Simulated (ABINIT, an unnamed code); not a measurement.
# Dysprosium (P6_3/mmc): electron-phonon coupling, part 2 of 2

Wanted: the coupling constant λ of Dysprosium (P6_3/mmc) at ambient pressure.

ABINIT 10.8.3; DFT PBE, scalar-relativistic, plane waves, PseudoDojo norm-conserving, 4f in core pseudopotentials.

So far, electron-phonon coupling constant: step 10 (electron-phonon sums) 0.821; step 11 (integration Gaussian, broadening 0.005 Ha) 0.670. Also logarithmic mean frequency weighted by the coupling (K): step 10 100; step 11 99.4. The relaxed cell has a = 3.602, c = 5.638 Å (conventional setting).

## Step 12: Coupling on the Fermi surface

The same sum with Gaussians of 0.27 eV shows how far λ hangs on the way of summing.

Input file eph.abi:

```
# electron-phonon driver
optdriver 7
eph_task 1
getwfk_filepath "nscfo_WFK"
getddb_filepath "all_DDB"
getdvdb_filepath "all_DVDB"
ddb_ngqpt 4 4 2
eph_intmeth 1
eph_fsmear 0.01
eph_fsewin 0.15
symdynmat 0
dipdip 0
dipquad 0
quadquad 0
ph_ngqpt 12 12 12
ph_nqshift 1
ph_qshift 0.0 0.0 0.0
ph_intmeth 1
ph_smear 3.0 meV
ph_ndivsm 8
ph_nqpath 8
ph_qpath 
    0.0 0.0 0.0
    0.5 0.0 0.0
    0.33333333 0.33333333 0.0
    0.0 0.0 0.0
    0.0 0.0 0.5
    0.5 0.0 0.5
    0.33333333 0.33333333 0.5
    0.0 0.0 0.5
prtphdos 0

# basis, mesh and filling
ecut 19.0
ngkpt 24 24 12
nshiftk 1
shiftk 0.0 0.0 0.0
istwfk *1
occopt 7
tsmear 0.01
nband 18
nstep 100
diemac 1000000.0
prtebands 0
prtgsr 0

# cell and atoms
acell 6.807202737 6.807202737 10.65514636
rprim 
    1.0 0.0 0.0
    -0.5 0.8660254038 0.0
    0.0 0.0 1.0
ntypat 1
znucl 66
natom 2
typat 1 1
xred 
    1/3 2/3 0.25
    2/3 1/3 0.75
pp_dirpath "./pseudo"
pseudos "Dy.upf"
```

Command:

```console
> OMP_NUM_THREADS=1 mpirun -n 16 abinit eph.abi > eph.log
```

Numbers from this step:

```yaml
electron_phonon_coupling_constant: 0.5206
logarithmic_mean_frequency_weighted_by_the_coupling: 100.3 K
```

Couplings of single modes at the solved wavevectors; frequencies and widths converted from Hartree. Mode couplings, the first 40 of 45 rows:

```tsv
q (fractions)	mode	frequency (cm⁻¹)	lambda	linewidth (GHz)
0 0 0	4	63.2	0.1424	25.81
0 0 0	5	63.2	0.1424	25.81
0 0 0	6	107.3	0.0648	33.77
0.25 0 0	1	41.2	0.0863	6.63
0.25 0 0	2	42.3	0.0745	6.03
0.25 0 0	3	68.6	0.0801	17.07
0.25 0 0	4	77.8	0.0846	23.2
0.25 0 0	5	86.5	0.0938	31.79
0.25 0 0	6	107.4	0.0409	21.4
0.5 0 0	1	54.5	0.1006	13.56
0.5 0 0	2	63.3	0.0999	18.14
0.5 0 0	3	88.6	0.1095	38.93
0.5 0 0	4	98.9	0.0345	15.26
0.5 0 0	5	99.7	0.0432	19.49
0.5 0 0	6	100.5	0.0666	30.44
0.25 0.25 0	1	65.1	0.105	20.18
0.25 0.25 0	2	69.6	0.0933	20.49
0.25 0.25 0	3	75.4	0.1114	28.71
0.25 0.25 0	4	94.5	0.0612	24.76
0.25 0.25 0	5	94.6	0.0826	33.5
0.25 0.25 0	6	98.7	0.0649	28.68
0 0 0.5	1	46.3	0.0538	5.22
0 0 0.5	2	46.3	0.0538	5.22
0 0 0.5	3	46.3	0.0538	5.22
0 0 0.5	4	46.3	0.0538	5.22
0 0 0.5	5	81.5	0.0596	17.92
0 0 0.5	6	81.5	0.0596	17.92
0.25 0 0.5	1	62.2	0.0783	13.73
0.25 0 0.5	2	62.2	0.0783	13.73
0.25 0 0.5	3	62.8	0.1039	18.58
0.25 0 0.5	4	62.8	0.1039	18.58
0.25 0 0.5	5	93.6	0.0482	19.15
0.25 0 0.5	6	93.6	0.0482	19.15
0.5 0 0.5	1	66	0.1456	28.74
0.5 0 0.5	2	66	0.1456	28.74
0.5 0 0.5	3	74.9	0.0819	20.84
0.5 0 0.5	4	74.9	0.0819	20.84
0.5 0 0.5	5	100.3	0.0807	36.83
0.5 0 0.5	6	100.3	0.0807	36.83
0.25 0.25 0.5	1	51.9	0.221	26.99
```

The run also writes an interpolated α²F; it is smeared by 3 meV, which distorts soft spectra, and is not used here.

λ sums to 0.52 on the q mesh, where the acoustic modes at Γ count as zero, against 0.82 by tetrahedra; the strongest single coupling, 0.22, is that of mode 1 at q = (0.25 0.25 0.5).

## Step 13: The ways of summing compared

On a dense enough mesh, tetrahedra and narrow Gaussians give the same coupling.

λ by way of summing:

```tsv
Fermi-surface sums	lambda (q mesh)	ω_log (K)
tetrahedra	0.8208	100.3
Gaussian 0.005 Ha	0.6696	99.4
Gaussian 0.01 Ha	0.5206	100.3
```

On the q mesh λ spans 0.52 to 0.82, so the value hangs on the way of summing and is not settled.

## Step 14: A second program

A second program on the same cell, potentials, cutoff and meshes tests the implementation of the phonon response, not its convergence. Its couplings are summed in its own way.

This step: DFT PBE, scalar-relativistic, plane waves, norm-conserving pseudopotentials, 4f in core (unnamed code).

Input file input.yaml:

```yaml
crystal:
  lattice:
    - [3.6022165583, 0.0, 0.0]
    - [-1.8011082792, 3.1196110495, 0.0]
    - [0.0, 0.0, 5.6384606336]
  atoms:
    - { symbol: Dy, position: [0.3333333333, 0.6666666667, 0.25] }
    - { symbol: Dy, position: [0.6666666667, 0.3333333333, 0.75] }
kpoints:
  mp_grid: { grid: [12, 12, 6] }
hamiltonian:
  xc: pbe
  pseudopotentials:
    kind: nc
    paw: { Dy: "pseudopotentials/pbe/nc/lanthanide_3plus/Dy.nc.paw" }
    accuracy: standard
scf:
  occupations: { method: gaussian, width: 0.27211 }
output:
  eigenvalues: true
basis:
  ecutwfc: 517.016
phonons:
  method: dfpt
  qmesh: [4, 4, 2]
  temperatures: { t_max: 1000, t_step: 50 }
  qpath:
    path:
      - [[0.0, 0.0, 0.0], [0.5, 0.0, 0.0], [0.33333333, 0.33333333, 0.0], [0.0, 0.0, 0.0], [0.0, 0.0, 0.5], [0.5, 0.0, 0.5], [0.33333333, 0.33333333, 0.5], [0.0, 0.0, 0.5]]
      - [[0.5, 0.0, 0.5], [0.5, 0.0, 0.0]]
      - [[0.33333333, 0.33333333, 0.5], [0.33333333, 0.33333333, 0.0]]
    npoints: 10
  electrical_resistivity: { temperatures: [77, 300], mesh: [24, 24, 12] }
```

Command:

```console
> dft run input.yaml --threads 16 --pin off --max-ram 32768MiB --backend cpu --events-out ev --progress --plain --runs-dir out
```

Run time: 3.4 min. Hardware: 16 threads; peak memory 4.5 GiB; 52 min of CPU time.

Read from the output:

```
sum-rule residual before enforcement                : 4.25e-6 eV/Å²
mean frequency                                      : 76.3 cm⁻¹
Debye temperature (second moment)                   : 147 K
logarithmic mean frequency                          : 73 cm⁻¹
electron-phonon coupling constant                   : 0.7424
logarithmic mean frequency weighted by the coupling : 94.7 K
highest optical zone-centre mode (no LO-TO term)    : 107.2 cm⁻¹
zero-point energy per atom                          : 14.19 meV
heat capacity at 300 K                              : 24.64 J/(mol atoms K)
vibrational entropy at 300 K                        : 51.25 J/(mol atoms K)
```

The alpha^2 F has structure finer than the step of the table below, so its rows give means over 0.25 meV, whole bins alone (the curve runs from 0.026 to 13.4 meV). Peaks (meV: height): 6.431: 0.623, 9.791: 0.495, 11.996: 0.751, 12.573: 0.765.

The alpha^2 F by phonon energy; means over each step:

```tsv
phonon energy (meV)	alpha^2 F
0.50	4.2e-6
0.75	1.1e-4
1.00	3.7e-4
1.25	0.00102
1.50	0.00176
1.75	0.00283
2.00	0.00408
2.25	0.00557
2.50	0.00727
2.75	0.00949
3.00	0.0123
3.25	0.0154
3.50	0.0195
3.75	0.0241
4.00	0.0296
4.25	0.0364
4.50	0.0440
4.75	0.0533
5.00	0.0639
5.25	0.0765
5.50	0.0932
5.75	0.115
6.00	0.195
6.25	0.452
6.50	0.611
6.75	0.605
7.00	0.576
7.25	0.491
7.50	0.446
7.75	0.422
8.00	0.401
8.25	0.350
8.50	0.309
8.75	0.317
9.00	0.356
9.25	0.383
9.50	0.395
9.75	0.456
10.00	0.390
10.25	0.338
10.50	0.335
10.75	0.342
11.00	0.335
11.25	0.328
11.50	0.326
11.75	0.333
12.00	0.568
12.25	0.518
12.50	0.671
12.75	0.492
13.00	0.240
13.25	0.105
```

## Step 15: Side by side: ABINIT PseudoDojo and the unnamed code, PseudoDojo

Numbers from this step:

| Quantity | Value |
| --- | --- |
| root-mean-square difference | 0.01 cm⁻¹ |
| largest difference | 0.03 cm⁻¹ |
| root-mean-square difference on the path | 0 cm⁻¹ |
| largest difference on the path | 0.1 cm⁻¹ |

The two runs side by side. Further quantities:

```tsv
quantity	ABINIT PseudoDojo	unnamed code, PseudoDojo
λ	0.8208	0.742
ω_log (K)	100.3	94.7
```

The interpolated bands of the two lie on top of each other.

At the solved wavevectors the largest difference (acoustic modes at Γ apart) is 0.03 % of the highest mode; λ differs by 11 %.

## Step 16: Results

```
space group after relaxation                                       : P6_3/mmc
volume per atom                                                    : 31.7 Å³
highest optical zone-centre mode (no LO-TO term)                   : 107.3 cm⁻¹
lowest optical zone-centre mode                                    : 63.2 cm⁻¹
q mesh                                                             : 4×4×2
lowest mode on the q mesh (acoustic ones at the zone centre apart) : 41.2 cm⁻¹
zero-point energy per atom                                         : 14.2 meV
heat capacity at 300 K                                             : 24.6 J/(mol atoms K)
vibrational entropy at 300 K                                       : 51.2 J/(mol atoms K)
electron-phonon coupling constant                                  : 0.821
logarithmic mean frequency weighted by the coupling                : 100.3 K
density of states at the Fermi level                               : 3.88 states/eV/cell
imaginary modes on the q mesh                                      : none
largest difference from the unnamed code, PseudoDojo                         : 0.03 cm⁻¹
```

These meshes don't fix the electron-phonon coupling of Dysprosium (P6_3/mmc): λ on the q mesh runs from 0.52 to 0.82 with the way of summing. Dysprosium (P6_3/mmc) is dynamically stable on the 4×4×2 mesh; its spectrum reaches 108 cm⁻¹. At the PBE level the optical modes of Dysprosium (P6_3/mmc) at the zone centre run from 63 to 107 cm⁻¹. The base run prints -1.7 GPa, mostly the error of a finite basis; the relaxation, with a smoothed and higher cutoff, had brought the cell to rest. An error of this size shows a cutoff that is short for these files. λ is 0.82 by tetrahedra on the dense mesh and 0.74 by the unnamed code's sums without a broadening; neither is converged in the meshes. ABINIT PseudoDojo and the unnamed code, PseudoDojo agree to 0.03 cm⁻¹ (0.03 % of the highest mode compared) on all solved modes but the acoustic ones at Γ. These are harmonic frequencies at zero temperature: anharmonic shifts and linewidths and thermal expansion are left out. Spin-orbit coupling is left out, which can matter for the heavy elements here. In a metal the frequencies hang on the k mesh and the smearing, most of all near Kohn anomalies. The 4f electrons are frozen in the core as for a trivalent ion, so their moments and any magnetic order are left out. The unnamed code warns that the cutoff lies 17 % under the one recommended for these files; agreement at one cutoff is not convergence.

[Host names and launcher messages were left out of these logs when they were recorded.]

[Logs are printed without paths, hosts, clocks, repeated set-up lines and the standing remarks that a program may print on its own settings, such as how far it seeks lower states.]

[Hosts, paths, dates, database ids (printed as entryN), source tags and the programs' standing remarks are cut or masked in the printed files.]
